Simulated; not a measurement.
# Nb_C (−1) in a 128-atom cell of C (Fd-3m), part 2 of 2

Wanted: the geometry of Nb_C at charge −1 in C (Fd-3m), and the states that it brings. We take a cell of 128 host atoms with 1 C taken out and 1 Nb put in.

Plane-wave PAW DFT, PBEsol; relaxation and single points of a defect supercell at fixed charge in a uniform background.

So far: Set-up; Geometry, PBEsol.

## 3. Levels and charges at this geometry

Level of this step: plane-wave PAW DFT, PBEsol; single point of a charged defect supercell on the structure relaxed with PBEsol; PAW set soft_1.

Defect states can disperse in a cell of this size, so the energy is taken again at a 2×2×2 shifted mesh, on the relaxed structure. This run also reports how far each state near the gap is spread, and the spin density at the nuclei.

The sampling is now a 2×2×2 shifted mesh.

qm1_M2.point/input.yaml

```yaml
crystal:
  checkpoint: "../qm1_M2.relax.run"
  host: checkpoint
total_charge: -1
basis:
  ecutwfc: 420
  xc_grid: 2
hamiltonian:
  xc: pbesol
  pseudopotentials: { kind: paw, paw: { folder: soft_1 }, xc_functional: pbe }
kpoints:
  mp_grid: { grid: [2, 2, 2], shift: [0.5, 0.5, 0.5] }
magnetization:
  spin_polarized: true
  initial_magnetization: 2
  spin_locking: { lock_magnetization: hard }
scf:
  occupations: { method: fermi_dirac, width: 0.01 }
  max_iter: 60
output:
  forces: true
  eigenvalues: true
  charged_corrections:
    epsilon: 5.87
    static_epsilon: 5.87
    defect_position: [0.5, 0.5, 0.5]
  eigenstates: { localisation: true }
  populations: true
  efg: {}
  band_densities: [{ bands: [v1, v1] }, { bands: [c1, c1] }]
  write_density: true
  write_potential: true
  volumetric_format: npy
checkpoint:
  read: "../qm1_M2.relax.run"
  write: "../qm1_M2.point.run"
  compress: false
  write_wavefunctions: false
  write_every: 100000
```

On the command line:

```sh
$ dft run input.yaml --threads 4 --pin off --max-ram 15073MiB --backend cpu --events-out ev --progress --plain --runs-dir out
```

Numbers of over 12 decimals in the logs are rounded to 6 here.

The program printed:

```text
[...]
crystal.checkpoint: the structure is that of <dir>, a `relax` run, at its step 8: its result, under pbesol at a charge of -1 e; 128 atoms read, 0 with a starting moment; crystal.structure_sha256 for this input is
Nb: output.efg is read without spin–orbit coupling, which moves field gradients at and beside such atoms by some per cent and up to a factor of two; PAW files take it under magnetization.noncollinear and magnetization.spin_orbit
[...]
Crystal: 128 atoms, lattice volume = 718.100 Å³
Basis set: ecut = 420 eV, 14163 PW (Γ), exchange–correlation on 144×144×144 points (8 copies of the dense FFT grid, shifted against one another)
Bands: 390, of which v1, the nominal top of the filled ones, is band 261 counted from 1 (260 counted from 0)
Symmetry: 1 space group operations
[...]
k-points: 4 of 8 (time reversal used)
[...]
Starting moments: Σ|m| = 2 μB on 128 of 128 sites; this step starts from the density that it was given
[...]
SCF iter   7: F=-35792.036250 eV  HF=-35792.036250 eV  |F-HF|=3.86e-10  |Δ(HF+E_count)|=   4.17e-9  Δρ=5.47e-7 (↑5.47e-7 ↓4.98e-7)  dr2=4.48e-9  dr2_m=1.89e-10  M=2.000 μB ∫|m|=2.141 μB  ethr=1.92e-11  ⟨swp⟩=13.1  Hψ=18106  notcnv=0
SCF 1 converged in 7 iterations: F = -35792.036250 eV  dr2 = 4.48e-9
[...]
SCF converged after 7 iterations
Stability checked in part: among states of this total moment the steps that led to this state did not find it unstable. No probe was made; neither looks for a lower state of another moment (fixed_total_moment; see scf.lower_state_search)
Magnetization: 2.0000 μB (262.0000 up, 260.0000 down)
Absolute magnetization: 2.1423 μB (∫|ρ↑−ρ↓|, with the PAW one-centre terms)
[...]
Per-site moments (μB) at R_I (Å): [(1.9344233344518678e-5, 0.634475), (-2.6847896979701004e-6, 0.634142), (0.000194943, 0.633989), [... 125 left out ...]
Free energy (F): -35792.036250 eV
[...]
Internal energy: -35792.036250 eV  (E = F + TS)
E sigma→0 (E₀):  -35792.036250 eV
Fermi energy:    17.472699 (↑ 17.652349, ↓ 16.208937) eV
[...]
--- Forces (eV/Å), atoms counted from 1 ---
  atom   1  C      0.02967263     0.03124326     0.02999749
  atom   2  C     -0.02961740    -0.03171897    -0.03048095
  [... 50 atoms left out ...]
  atom  53  C      0.09967755     0.03950342     0.04049735
  atom  54  C     -0.16508127    -0.01049198    -0.01265294
  atom  55  C      0.21170265    -0.11755714    -0.08723842
  [... 5 atoms left out ...]
  atom  61  C      0.21337531    -0.08772637    -0.11580159
  [... 16 atoms left out ...]
  atom  78  C     -0.02470771    -0.15738075    -0.02091270
  [... 5 atoms left out ...]
  atom  84  C     -0.01671603    -0.01377584    -0.16811319
  atom  85  Nb     0.13708327     0.13032934     0.13705456
  atom  86  C     -0.10562644    -0.09924311    -0.10591520
  [... 4 atoms left out ...]
  atom  91  C     -0.11556399    -0.08740473     0.21332477
  [... 1 atom left out ...]
  atom  93  C      0.05552241    -0.00569007     0.05646853
  [... 35 atoms left out ...]
  max |Σ_I F_I| component: 3.30e-5 eV/Å
--- PAW observables at the nuclei: V_zz in 10²¹ V/m², potentials from the cell's mean, atoms counted from 1 ---
  [... 104 lines on atoms farther from the defect left out ...]
  atom  53  C  V_zz =    -0.847295   η = 0.1265   by run symmetry: allowed
            electrostatic potential = -419.841231 V   contact ρ = 860.083238 e/Å³   contact ρ_s (e/Å³): all electrons +0.363072, valence +0.371890
  atom  54  C  V_zz =    -5.389999   η = 0.0102   by run symmetry: allowed
[...]
atom  55  C  V_zz =    -0.857051   η = 0.0962   by run symmetry: allowed
[...]
atom  61  C  V_zz =    -0.857225   η = 0.0968   by run symmetry: allowed
[...]
atom  78  C  V_zz =    -5.387623   η = 0.0104   by run symmetry: allowed
[...]
atom  84  C  V_zz =    -5.389616   η = 0.0105   by run symmetry: allowed
[...]
atom  85  Nb V_zz =    +0.247037   η = 0.0105   by run symmetry: allowed
[...]
atom  86  C  V_zz =    -5.290409   η = 0.0002   by run symmetry: allowed
[...]
atom  91  C  V_zz =    -0.857328   η = 0.0969   by run symmetry: allowed
[...]
atom  93  C  V_zz =    -0.856070   η = 0.1415   by run symmetry: allowed
[...]
--- Charged-cell corrections in eV (Makov–Payne, q = -1.000 e, ε = 5.870) ---
[...]
E_corr1          = +0.395605  (monopole, q²α_M/2εL)
[...]
--- Band table (eV; the first three rows and the last of 8) ---
[...]
[... further k-points left out ...]
--- Löwdin populations: 128 sites ---
  site symbol       q [e]    m [muB]
     0      C      3.9923     0.0001
     1      C      3.9928     0.0000
  [... 50 atoms left out ...]
    52      C      3.9923     0.0264
    53      C      4.1543    -0.0230
    54      C      3.9918     0.0250
  [... 5 atoms left out ...]
    60      C      3.9918     0.0250
  [... 16 atoms left out ...]
    77      C      4.1543    -0.0230
  [... 5 atoms left out ...]
    83      C      4.1543    -0.0230
    84     Nb     12.6095     1.5716
    85      C      4.1579    -0.0245
  [... 4 atoms left out ...]
    90      C      3.9918     0.0250
  [... 1 atom left out ...]
    92      C      3.9912     0.0256
  [... 35 atoms left out ...]
  spilling = 0.003375 (of n_electrons = 522.000000)
--- Band densities, each state counted as filled ---
  window                                       electrons  max residual (eV)  cut levels
  bands: [v1, v1]                    1.000000 + 1.000000             4.4e-4           2
  bands: [c1, c1]                    1.000000 + 1.000000             4.4e-4           2
```

Run time: 2.7 min. Hardware: 4 threads of Intel Xeon 6975P-C (Granite Rapids), shared host; peak memory 5.7 GiB; 9.9 min of CPU time.

Under PBEsol at a 2×2×2 shifted mesh the largest force component on this structure is 0.21 eV/Å, so it isn't at rest in these settings.

States next to the filling edge at the first k-point, on the run's own zero (eigenstates.tsv). The participation number counts the atoms that a state is spread over, of 128; bands count from 0.

```
spin  band  energy (eV)  occupation  participation  largest share on  share
down   254       13.412        1.00          106.5               C78   0.03
down   255       13.412        1.00          106.6               C54   0.03
down   256       13.833        1.00           12.9              Nb85   0.14
down   257       14.318        1.00           10.2               C78   0.22
down   258       14.319        1.00           10.2              Nb85   0.19
down   259       14.367        1.00            7.8               C86   0.31
down   260       17.850        0.00            8.2              Nb85   0.34
down   261       17.850        0.00            8.2              Nb85   0.34
down   262       18.345        0.00          117.5              Nb85   0.02
down   263       18.345        0.00          117.5              Nb85   0.02
down   264       18.402        0.00          112.6               C43   0.02
  up   256       13.683        1.00           13.4              Nb85   0.15
  up   257       14.158        1.00           11.3              Nb85   0.20
  up   258       14.160        1.00           11.3              Nb85   0.20
  up   259       14.222        1.00            8.6               C86   0.29
  up   260       16.861        1.00            3.9              Nb85   0.50
  up   261       16.861        1.00            3.9              Nb85   0.50
  up   262       18.309        0.00          115.2              Nb85   0.02
  up   263       18.309        0.00          115.2              Nb85   0.02
  up   264       18.386        0.00          112.1               C44   0.02
  up   265       18.414        0.00          112.4              Nb85   0.02
  up   266       18.414        0.00          112.4              Nb85   0.02
```

Under PBEsol at the first k-point of a 2×2×2 shifted mesh, the highest filled state is spin up, spread over 4 of 128 atoms, and the lowest empty one, 0.99 eV above it, is spin down, spread over 8 of 128 atoms.

Löwdin populations of the atoms near the centre, and their excess over far atoms of the same element, which can also hold differences between inequivalent host sites (the log counts sites from 0):

```
atom  distance from the centre (Å)  electrons  excess
Nb85                          0.02     12.610       -
 C86                          1.88      4.158   0.165
 C54                          1.89      4.154   0.161
 C84                          1.89      4.154   0.161
 C78                          1.89      4.154   0.161
 C61                          2.56      3.992  -0.001
 C91                          2.57      3.992  -0.001
 C55                          2.57      3.992  -0.001
```

The largest moments in the atoms' spheres: Nb85 0.58, C77 0.01, C83 0.01, C53 0.01, C93 0.01, C87 0.01 μB.

Isotropic hyperfine couplings from the contact spin densities (Fermi contact term with core polarisation, no dipolar part), the largest:

```
atom  isotope  distance from the centre (Å)  contact spin density (e/Å³)  A (MHz)
Nb85     93Nb                          0.02                        -1.44   -116.8
 C77      13C                          2.58                        0.364     30.3
 C83      13C                          2.57                        0.363     30.3
 C53      13C                          2.57                        0.363     30.2
 C93      13C                          2.57                        0.363     30.2
 C87      13C                          2.57                        0.363     30.2
C117      13C                          2.57                        0.363     30.2
 C79      13C                          2.57                        0.343     28.5
C109      13C                          2.57                        0.342     28.5
 C91      13C                          2.57                        0.342     28.5
```

Spin density in the ac plane at fractional y = 0.500, through the centre, with atoms of C and Nb within 0.45 Å of it.

Ten even steps from '_' (0.00 e/Å³) to '@' (0.22 e/Å³), each cell a mean:
```
________________________________________________________
________________________________________________________
________________________________________________________
________________________________________________________
________________________________________________________
________________________________________________________
____________....____________....________________________
________________________________________________________
______________________..::..____________________________
____________________..--++++--..________________________
____________....____::==%%@@##++::____....______________
______________..____..==##@@@@%%++..____..______________
______________________::**%%@@@@##--____________________
______________________..::++**##**--..__________________
__________________________..::----::..__________________
________________________________..______________________
________________________________________________________
____________________________....______....______________
________________________________________________________
________________________________________________________
________________________________________________________
________________________________________________________
________________________________________________________
________________________________________________________
```
Columns run along a (10.1 Å), rows up along c (10.1 Å). Atoms in or near the plane, at fractional coordinates: C at (0.00, 0.00), C at (0.00, 0.25), C at (0.00, 0.50), C at (0.00, 0.75), C at (0.25, 0.00), C at (0.25, 0.25), C at (0.24, 0.50), C at (0.24, 0.75), C at (0.50, 0.00), C at (0.50, 0.24), Nb at (0.50, 0.50), C at (0.50, 0.75), C at (0.75, 0.00), C at (0.75, 0.24) and more.

Valence density in the ac plane at fractional y = 0.500, through the centre, with atoms of C and Nb within 0.45 Å of it. It is the smooth field of the valence electrons, not physical close to the nuclei.

Ten even steps from '_' (0.2 e/Å³) to '@' (5.1 e/Å³), each cell a mean:
```
--::..______::--::..______::--::..______::--::..______::
::::..________::::..________::::..________::::..________
..::..________......________..::..________..::..________
....::............::....__....::::....____....::....____
::::::::::::::::::......::::::::::..::::::::::::::::::::
--::......::----::......::::--::......::----::......::--
--::..____..::--::..______..::--..______::--::..______::
::::..______..::::..________..::..________..::..________
......________......__________......______......________
....::..................::::..................::....____
::::::::::::::::::....::**%%**--......::::::::::::::::::
--::......::----::..__..**@@@@##::____::------......::--
--::..____..::--::..____--%%@@@@==______..::::..______::
::::..________::::..______::++++--________..::..________
......________......________......________......________
....::....____....::..________......______....::....____
::::::::::::::::::::....::::::..........::::::::..::::::
--::......::----::......::----::......::----::......::--
--::..______::--::..____..::--::..____..::::::..______::
::::..________::::..______..::::..________::::..________
......________......________..::..________..::..________
....::....____....::....____....::....____....::....____
::::::::::::::::::::..::::::::::::::::::::::::::::::::::
--::......::----::......::----::......::----::......::--
```
Columns run along a (10.1 Å), rows up along c (10.1 Å). Atoms in or near the plane, at fractional coordinates: C at (0.00, 0.00), C at (0.00, 0.25), C at (0.00, 0.50), C at (0.00, 0.75), C at (0.25, 0.00), C at (0.25, 0.25), C at (0.24, 0.50), C at (0.24, 0.75), C at (0.50, 0.00), C at (0.50, 0.24), Nb at (0.50, 0.50), C at (0.50, 0.75), C at (0.75, 0.00), C at (0.75, 0.24) and more.

Electrostatic potential energy in the ac plane at fractional y = 0.500, through the centre, with atoms of C and Nb within 0.45 Å of it. With pseudopotentials it is smooth inside the atoms' cores, unlike the true potential.

Ten even steps from '_' (-48 eV) to '@' (14 eV), each cell a mean:
```
..::##@@@@%%==..::##@@@@%%==..::##@@@@%%==..::##@@@@%%==
##**%%@@@@@@@@##**%%@@@@@@@@##**%%@@@@@@@@##**%%@@@@@@@@
%%####@@@@@@@@%%####@@@@@@@@%%####@@@@@@@@%%####@@@@@@@@
%%**==**%%%%%%%%**++**@@%%%%%%**==**%%%%%%%%**==**%%%%%%
++##****%%++--++##****%%**--==******%%**--++##****##**--
__==%%%%%%++____==%%%%@@**..__--%%%%%%**..__==%%%%%%++__
..::##@@@@%%==..--%%@@@@@@++..::##@@@@%%==..::##@@@@%%==
##**%%@@@@@@%%####%%@@@@@@@@####%%@@@@@@@@##**%%@@@@@@@@
%%##%%@@@@@@@@%%##@@@@@@@@@@@@%%##%%@@@@@@@@####@@@@@@@@
%%**==##@@%%%%####%%@@##****##%%####%%%%%%%%**==**%%%%%%
++**++**%%++--++##%%%%**::..::++%%%%%%**--==##****##**--
__==%%%%%%++____++%%@@##::____..**@@@@**..__--##%%%%++..
..::##@@@@%%--..--%%@@%%++..____==%%@@@@++..::##@@@@%%==
##**%%@@@@@@%%####%%@@@@%%**--::==%%@@@@@@##**%%@@@@@@@@
%%####@@@@@@@@%%####@@@@@@@@%%####@@@@@@@@@@####@@@@@@@@
%%**==**@@@@%%%%**++**@@@@@@@@@@%%@@@@@@@@%%**==##@@@@%%
++##****%%**--++##****%%**==**%%####%%##==++##****%%**--
__==%%%%%%++____==%%%%%%++..__==####%%**..__==%%%%%%++__
..::##@@@@%%==..::##@@@@%%--__::##@@@@%%==__::##@@@@%%==
****%%@@@@@@%%##**%%@@@@@@%%**++##@@@@@@%%**++##@@@@@@@@
%%####@@@@@@@@%%####@@@@@@@@%%####@@@@@@@@@@####@@@@@@@@
%%**++**@@%%%%%%**==**@@@@%%%%**++##@@@@%%%%**++**%%@@%%
++##****%%**--++##****%%**--++##++**%%**==++##++++##**--
__==%%%%%%++____==%%%%%%++..__==%%%%%%++..__==%%%%%%++__
```
Columns run along a (10.1 Å; values clipped at the 3rd and 97th percentile), rows up along c (10.1 Å). Atoms in or near the plane, at fractional coordinates: C at (0.00, 0.00), C at (0.00, 0.25), C at (0.00, 0.50), C at (0.00, 0.75), C at (0.25, 0.00), C at (0.25, 0.25), C at (0.24, 0.50), C at (0.24, 0.75), C at (0.50, 0.00), C at (0.50, 0.24), Nb at (0.50, 0.50), C at (0.50, 0.75), C at (0.75, 0.00), C at (0.75, 0.24) and more.

From the caveats of place-levels on the PBEsol run of this state at a 2×2×2 shifted mesh, each cut to its opening words:

- charge −1 (2 μB): how wide its charge is, is not read beside other atoms or cores, and a band state would take no correction
- charge −1 (2 μB): its alignment with the host at atomic sites is doubtful: the mean over the far sites moves by +0.0667 eV from their farther parts to their nearer, more than [...]

## 4. Summary of results

- charge: −1
- total moment: 2.00 μB, locked in the input
- energy gained in the first finished relaxation of this state as set up: 26.80 eV, from the randomly displaced start
- largest displacement from the ideal sites: 0.35 Å
- neighbours of Nb85: C 1.88, C 1.88, C 1.88, C 1.90, C 2.56, C 2.56, C 2.56, C 2.57, C 2.57, C 2.57, C 2.57, C 2.57, C 2.57, C 2.58 Å
- correction by place-levels, image charge and alignment (PBEsol): -0.01 eV
- move of Nb85 off its site: 0.02 Å
- highest filled state at the first k-point: spin up, spread over 4 of 128 atoms
- lowest empty state at the first k-point: 0.99 eV above it, spin down, spread over 8 of 128 atoms

What this shows: At charge −1 the cell relaxes by 26.80 eV from its start (a figure that depends in part on that start) in its first finished relaxation; after the last one (PBEsol) atoms stand up to 0.35 Å from the ideal sites; at the first k-point the highest filled state is spread over 4 of 128 atoms and the lowest empty one lies 0.99 eV above it. place-levels (PBEsol) holds charge −1 at 2 μB (lowest) and 0 μB (0.34 eV over the lowest), and puts (0/−1) at 3.05 eV above the valence top, with a gap of 4.02 eV. The energy fell by 26.799 eV from the randomly displaced start; against the sites as typed, C54 ends farthest off, by 0.35 Å, once the mean shift is taken out. Against a neutral run at the same places, place-levels reads the difference in charge as narrow (0.94 Å where it is widest against the cell, wide from 1.42 Å); the carrier so read can be that of either run. What this leaves open: PBEsol makes the gap too small and tends to spread out bound carriers; force components of up to 0.21 eV/Å remain in a run at the final settings.

[Logs are printed without paths, hosts, clocks, repeated set-up lines and the standing remarks that a program may print on its own settings, such as how far it seeks lower states.]

[Hosts, paths, dates, database ids (printed as entryN), source tags and the programs' standing remarks are cut or masked in the printed files.]

[A defect's name tells the site on which it was built; relaxed atoms can leave that site.]

[For some hosts the program warned that the k-mesh of the response run may be too coarse for force constants and the static dielectric constant; such warnings are not shown here.]
